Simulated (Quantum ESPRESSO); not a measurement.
# TePb (Fm-3m): potentials for phonons

Wanted: the same phonon run on TePb (Fm-3m) at several levels.

Method: DFT LDA, scalar-relativistic, plane waves, GBRV ultrasoft pseudopotentials, in Quantum ESPRESSO 7.5.

Experimental background.

“Correlated local dipoles in PbTe” (2017, arxiv:1709.02863) reports for PbTe, rocksalt, by single-crystal x-ray diffraction (melt-grown single-crystal fragment, about 42 um across, 125 K): lattice constant a (cubic lattice constant a at 125 K) 6.4397 ± 0.0001 Å.

For PbTe, rock salt (bulk crystal, 300 K), “Lattice Properties of PbX (X = S, Se, Te): Experimental Studies and ab initio Calculations Including Spin-Orbit Effects” (2008, arxiv:0808.3152) quotes earlier work: infrared mode (TO at Gamma) 32 cm⁻¹ [soft, strongly temperature-dependent mode (18 cm-1 at 5 K); room-temperature value not …].

## (1) The structure

It takes space group Fm-3m (No. 225, cubic). Conventional cell: a = 6.462 Å, b = 6.462 Å, c = 6.462 Å, α = 90.00°, β = 90.00°, γ = 90.00°. Nearest to Te lie 6 Pb at 3.23 Å. Nearest to Pb lie 6 Te at 3.23 Å. Farther neighbours and most contacts between anions are not listed.

## (2) A probe with smearing

Before anything dear is run, a loose run with smearing shows whether this is a metal and how far the cell is from rest.

File probe.in:

```
&control
   calculation = 'scf'
   prefix = 'x'
   outdir = './tmp'
   pseudo_dir = './pseudo'
   tprnfor = .true.
   tstress = .true.
   verbosity = 'high'
/
&system
   ibrav = 0
   nat = 2
   ntyp = 2
   ecutwfc = 40.0
   ecutrho = 240.0
   occupations = 'smearing'
   smearing = 'gaussian'
   degauss = 0.01
/
&electrons
   conv_thr = 1.0d-07
   mixing_beta = 0.7
   electron_maxstep = 100
/
ATOMIC_SPECIES
 Te    127.6000  Te.upf
 Pb    207.2000  Pb.upf
CELL_PARAMETERS angstrom
     0.000000000    3.231000000    3.231000000
     3.231000000    0.000000000    3.231000000
     3.231000000    3.231000000    0.000000000
ATOMIC_POSITIONS crystal
 Te     0.500000000   0.500000000   0.500000000
 Pb     0.000000000   0.000000000   0.000000000
K_POINTS automatic
 6 6 6 0 0 0
```

The run is started by

```console
OMP_NUM_THREADS=1 mpirun -n 4 pw.x -nk 4 -in probe.in > probe.out
```

The log of the run:

```text
[banners, grids, parts of the stress and lines that vanish by symmetry left out]
Program PWSCF v.7.5
     Message from routine setup:
     using ibrav=0 with symmetry is DISCOURAGED, use correct ibrav instead
[...]
kinetic-energy cutoff     =      40.0000  Ry
     charge density cutoff     =     240.0000  Ry
     scf convergence threshold =      1.0E-07
[...]
Exchange-correlation= SLA  PZ   NOGX NOGC
                           (   1   1   0   0   0   0   0)
[...]
48 Sym. Ops., with inversion, found
[...]
(     0          1          0      )
                  (     0          0          1      )
[...]
( -0.0000000  1.0000000  0.0000000 )
                  ( -0.0000000  0.0000000  1.0000000 )
[...]
(     1          0         -1      )
                  (     0          0         -1      )
[...]
(  0.0000000 -1.0000000 -0.0000000 )
[...]
(    -1          1          0      )
                  (     0          1         -1      )
[...]
( -1.0000000  0.0000000 -0.0000000 )
                  ( -0.0000000  1.0000000 -0.0000000 )
[...]
number of k points=    16  Gaussian smearing, width (Ry)=  0.0100
[...]
End of self-consistent calculation
[...]
the Fermi energy is     7.4217 ev
!    total energy              =    -190.62287039 Ry
[...]
convergence has been achieved in   7 iterations
[...]
atom    1 type  1   force =     0.00000000    0.00000000   -0.00000000
     atom    2 type  2   force =     0.00000000    0.00000000   -0.00000000
[...]
Total force =     0.000000     Total SCF correction =     0.000000
[...]
total   stress  (Ry/bohr**3)                   (kbar)     P=      -18.35
[...]
XML data file, charge density, pseudopotentials, collected wavefunctions

   JOB DONE.
```

Elapsed: 3.5 s, on 4 MPI ranks of Arm Neoverse V1, shared host.

Read from the output:

| Item | Value |
| --- | --- |
| volume per atom | 33.73 Å³ |
| pressure | -1.835 GPa |
| gap on the k-mesh | 0.6234 eV |

A gap of 0.62 eV opens on this mesh, so the crystal is taken as an insulator; the start stands at -1.8 GPa.

## (3) Relaxation

The harmonic expansion starts where the forces on the atoms vanish, and stress shifts the frequencies, so cell and atoms are relaxed with tight thresholds.

File relax.in:

```
&control
   calculation = 'vc-relax'
   prefix = 'x'
   outdir = './tmp'
   pseudo_dir = './pseudo'
   tprnfor = .true.
   tstress = .true.
   forc_conv_thr = 2.0d-05
   etot_conv_thr = 1.0d-07
   nstep = 40
/
&system
   ibrav = 0
   nat = 2
   ntyp = 2
   ecutwfc = 40.0
   ecutrho = 240.0
   occupations = 'fixed'
   nbnd = 12
/
&electrons
   conv_thr = 1.0d-11
   mixing_beta = 0.7
   electron_maxstep = 100
/
&ions
/
&cell
   press_conv_thr = 0.2
/
ATOMIC_SPECIES
 Te    127.6000  Te.upf
 Pb    207.2000  Pb.upf
CELL_PARAMETERS angstrom
     0.000000000    3.231000000    3.231000000
     3.231000000    0.000000000    3.231000000
     3.231000000    3.231000000    0.000000000
ATOMIC_POSITIONS crystal
 Te     0.500000000   0.500000000   0.500000000
 Pb     0.000000000   0.000000000   0.000000000
K_POINTS automatic
 6 6 6 0 0 0
```

The run is started by

```console
OMP_NUM_THREADS=1 mpirun -n 4 pw.x -nk 4 -in relax.in > relax.out
```

The log of the run:

```text
[banners, grids, parts of the stress and lines that vanish by symmetry left out]
[banner, memory and clock lines left out]
Program PWSCF v.7.5

[...]
kinetic-energy cutoff     =      40.0000  Ry
     charge density cutoff     =     240.0000  Ry
     scf convergence threshold =      1.0E-11
[...]
energy convergence thresh.=      1.0E-07
     force convergence thresh. =      2.0E-05
     press convergence thresh. =      2.0E-01
     Exchange-correlation= SLA  PZ   NOGX NOGC
                           (   1   1   0   0   0   0   0)
[...]
48 Sym. Ops., with inversion, found
[...]
number of k points=    16
[...]
c_bands:  3 eigenvalues not converged
     c_bands:  2 eigenvalues not converged
     c_bands:  2 eigenvalues not converged
[...]
End of self-consistent calculation
[...]
highest occupied, lowest unoccupied level (ev):     7.1101    7.7335
!    total energy              =    -190.62287038 Ry
[...]
convergence has been achieved in  15 iterations
[...]
atom    1 type  1   force =     0.00000000    0.00000000   -0.00000000
     atom    2 type  2   force =     0.00000000    0.00000000   -0.00000000
     Total force =     0.000000     Total SCF correction =     0.000000
[...]
total   stress  (Ry/bohr**3)                   (kbar)     P=      -18.40
[...]
number of bfgs steps    =   0
[...]
CELL_PARAMETERS (angstrom)
[...]
ATOMIC_POSITIONS (crystal)
Te               0.5000000000        0.5000000000        0.5000000000
Pb              -0.0000000000       -0.0000000000        0.0000000000
[...]
New effective cutoffs (rho, wfc):  240.83   40.22
[...]
End of self-consistent calculation
[...]
highest occupied, lowest unoccupied level (ev):     7.2516    7.8548
!    total energy              =    -190.62334693 Ry
[...]
convergence has been achieved in   9 iterations
[...]
atom    1 type  1   force =     0.00000000   -0.00000000   -0.00000000
     atom    2 type  2   force =    -0.00000000    0.00000000    0.00000000
     Total force =     0.000000     Total SCF correction =     0.000000
[...]
total   stress  (Ry/bohr**3)                   (kbar)     P=      -14.49
[...]
number of bfgs steps    =   1
[...]
CELL_PARAMETERS (angstrom)
[...]
ATOMIC_POSITIONS (crystal)
Te               0.5000000000        0.5000000000        0.5000000000
Pb               0.0000000000       -0.0000000000       -0.0000000000
[...]
New effective cutoffs (rho, wfc):  243.12   40.60
[...]
End of self-consistent calculation
[...]
highest occupied, lowest unoccupied level (ev):     7.4681    8.0397
!    total energy              =    -190.62382835 Ry
[...]
convergence has been achieved in  13 iterations
[...]
atom    1 type  1   force =     0.00000000   -0.00000000   -0.00000000
     atom    2 type  2   force =    -0.00000000    0.00000000    0.00000000
     Total force =     0.000000     Total SCF correction =     0.000000
[...]
total   stress  (Ry/bohr**3)                   (kbar)     P=       -8.28
[...]
number of bfgs steps    =   2
[...]
CELL_PARAMETERS (angstrom)
[...]
ATOMIC_POSITIONS (crystal)
[...]
New effective cutoffs (rho, wfc):  246.14   41.11
[...]
End of self-consistent calculation
[...]
highest occupied, lowest unoccupied level (ev):     7.7573    8.2854
!    total energy              =    -190.62404431 Ry
[...]
convergence has been achieved in  14 iterations
[...]
atom    1 type  1   force =    -0.00000000   -0.00000000    0.00000000
     atom    2 type  2   force =     0.00000000   -0.00000000   -0.00000000
     Total force =     0.000000     Total SCF correction =     0.000000
[...]
total   stress  (Ry/bohr**3)                   (kbar)     P=        0.52
[...]
number of bfgs steps    =   3
[...]
CELL_PARAMETERS (angstrom)
[...]
ATOMIC_POSITIONS (crystal)
[...]
New effective cutoffs (rho, wfc):  245.96   41.08
[...]
End of self-consistent calculation
[...]
highest occupied, lowest unoccupied level (ev):     7.7402    8.2709
!    total energy              =    -190.62404511 Ry
[...]
convergence has been achieved in  16 iterations
[...]
atom    1 type  1   force =     0.00000000    0.00000000   -0.00000000
     atom    2 type  2   force =    -0.00000000   -0.00000000    0.00000000
     Total force =     0.000000     Total SCF correction =     0.000000
[...]
total   stress  (Ry/bohr**3)                   (kbar)     P=       -0.02
[...]
number of bfgs steps    =   4
[...]
small trust_radius: resetting bfgs history
[...]
CELL_PARAMETERS (angstrom)
[...]
ATOMIC_POSITIONS (crystal)
[...]
New effective cutoffs (rho, wfc):  245.96   41.08
[...]
End of self-consistent calculation
[...]
highest occupied, lowest unoccupied level (ev):     7.7404    8.2710
!    total energy              =    -190.62404511 Ry
[...]
convergence has been achieved in   3 iterations
[...]
atom    1 type  1   force =     0.00000000   -0.00000000    0.00000000
     atom    2 type  2   force =    -0.00000000    0.00000000   -0.00000000
     Total force =     0.000000     Total SCF correction =     0.000000
[...]
total   stress  (Ry/bohr**3)                   (kbar)     P=       -0.01
[...]
bfgs converged in   6 scf cycles and   5 bfgs steps
[...]
End of BFGS Geometry Optimization
     Final enthalpy           =    -190.6240451100 Ry
     File ./tmp/x.bfgs deleted, as requested
[...]
CELL_PARAMETERS (angstrom)
[...]
ATOMIC_POSITIONS (crystal)
Te               0.5000000000        0.5000000000        0.5000000000
Pb               0.0000000000        0.0000000000       -0.0000000000
[...]
Final scf calculation at the relaxed structure.
[...]
kinetic-energy cutoff     =      40.0000  Ry
     charge density cutoff     =     240.0000  Ry
     scf convergence threshold =      1.0E-13
[...]
press convergence thresh. =      2.0E-01
     Exchange-correlation= SLA  PZ   NOGX NOGC
                           (   1   1   0   0   0   0   0)
[...]
48 Sym. Ops., with inversion, found
[...]
number of k points=    16
[...]
c_bands:  1 eigenvalues not converged
[...]
End of self-consistent calculation
[...]
highest occupied, lowest unoccupied level (ev):     7.7404    8.2710
!    total energy              =    -190.62402512 Ry
[...]
convergence has been achieved in  14 iterations
[...]
atom    1 type  1   force =    -0.00000000   -0.00000000    0.00000000
     atom    2 type  2   force =     0.00000000   -0.00000000    0.00000000
     Total force =     0.000000     Total SCF correction =     0.000000
[...]
total   stress  (Ry/bohr**3)                   (kbar)     P=        0.10
[...]
XML data file, charge density, pseudopotentials, collected wavefunctions
```

It took 26 s on 4 MPI ranks.

Relaxation path:

```
step  energy less that of the first step (eV)  largest force (eV/Å)  pressure (GPa)  volume (Å³)
   1                                   0.0000                0.0000           -1.84        67.46
   2                                  -0.0065                0.0000           -1.45        66.83
   3                                  -0.0130                0.0000           -0.83        65.89
   4                                  -0.0160                0.0000            0.05        64.68
   5                                  -0.0160                0.0000            0.00        64.75
   6                                  -0.0160                0.0000            0.00        64.75
   7                                  -0.0157                0.0000            0.01        64.75
```

```
conventional cell, symmetrised  before  after  change
                         a (Å)   6.462  6.374  -1.4 %
                         b (Å)   6.462  6.374  -1.4 %
                         c (Å)   6.462  6.374  -1.4 %
              volume (Å³/atom)   33.73  32.37  -4.0 %
```

The relaxed structure:

```
CELL_PARAMETERS angstrom
0.00000 3.18714 3.18714
3.18714 0.00000 3.18714
3.18714 3.18714 0.00000
ATOMIC_POSITIONS crystal
Te 0.50000 0.50000 0.50000
Pb 0.00000 0.00000 0.00000
```

The last row of the table of steps is pw.x's closing run on a basis chosen anew for the final cell, so its energy can jump.

Numbers from this step:

```
volume per atom   : 32.37 Å³
pressure          : 0.01 GPa
gap on the k-mesh : 0.5306 eV
```

The volume changes by -4.0 % from the cell with which this run began.

## (4) Ground state

The response is built on this ground state, so it is converged far tighter than an energy would need. With a gap, occupations are fixed, which also allows the response to an electric field.

File scf.in:

```
&control
   calculation = 'scf'
   prefix = 'x'
   outdir = './tmp'
   pseudo_dir = './pseudo'
   tprnfor = .true.
   tstress = .true.
/
&system
   ibrav = 0
   nat = 2
   ntyp = 2
   ecutwfc = 40.0
   ecutrho = 240.0
   occupations = 'fixed'
   nbnd = 12
/
&electrons
   conv_thr = 1.0d-12
   mixing_beta = 0.7
   electron_maxstep = 100
/
ATOMIC_SPECIES
 Te    127.6000  Te.upf
 Pb    207.2000  Pb.upf
CELL_PARAMETERS angstrom
     0.000000000    3.187144416    3.187144416
     3.187144416    0.000000000    3.187144416
     3.187144416    3.187144416    0.000000000
ATOMIC_POSITIONS crystal
 Te     0.500000000   0.500000000   0.500000000
 Pb     0.000000000   0.000000000   0.000000000
K_POINTS automatic
 6 6 6 0 0 0
```

The run is started by

```console
OMP_NUM_THREADS=1 mpirun -n 4 pw.x -nk 4 -in scf.in > scf.out
```

The log of the run:

```text
[banners, grids, parts of the stress and lines that vanish by symmetry left out]
[banner, memory and clock lines left out]
Program PWSCF v.7.5

[...]
kinetic-energy cutoff     =      40.0000  Ry
     charge density cutoff     =     240.0000  Ry
     scf convergence threshold =      1.0E-12
[...]
Exchange-correlation= SLA  PZ   NOGX NOGC
                           (   1   1   0   0   0   0   0)
[...]
48 Sym. Ops., with inversion, found
[...]
number of k points=    16
[...]
c_bands:  5 eigenvalues not converged
     c_bands:  3 eigenvalues not converged
[...]
End of self-consistent calculation
[...]
highest occupied, lowest unoccupied level (ev):     7.7404    8.2710
!    total energy              =    -190.62402512 Ry
[...]
convergence has been achieved in  14 iterations
[...]
atom    1 type  1   force =    -0.00000000   -0.00000000    0.00000000
     atom    2 type  2   force =     0.00000000    0.00000000   -0.00000000
     Total force =     0.000000     Total SCF correction =     0.000000
[...]
total   stress  (Ry/bohr**3)                   (kbar)     P=        0.10
[...]
XML data file, charge density, pseudopotentials, collected wavefunctions
```

Run time: 6.9 s. Hardware: 4 MPI ranks.

The cell stands at 0.01 GPa, close enough for phonons.

(Part 1 of 3 ends here.)

[Host names and launcher messages were left out of these logs when they were recorded.]

[Logs are printed without paths, hosts, clocks, repeated set-up lines and the standing remarks that a program may print on its own settings, such as how far it seeks lower states.]

[Hosts, paths, dates, database ids (printed as entryN), source tags and the programs' standing remarks are cut or masked in the printed files.]
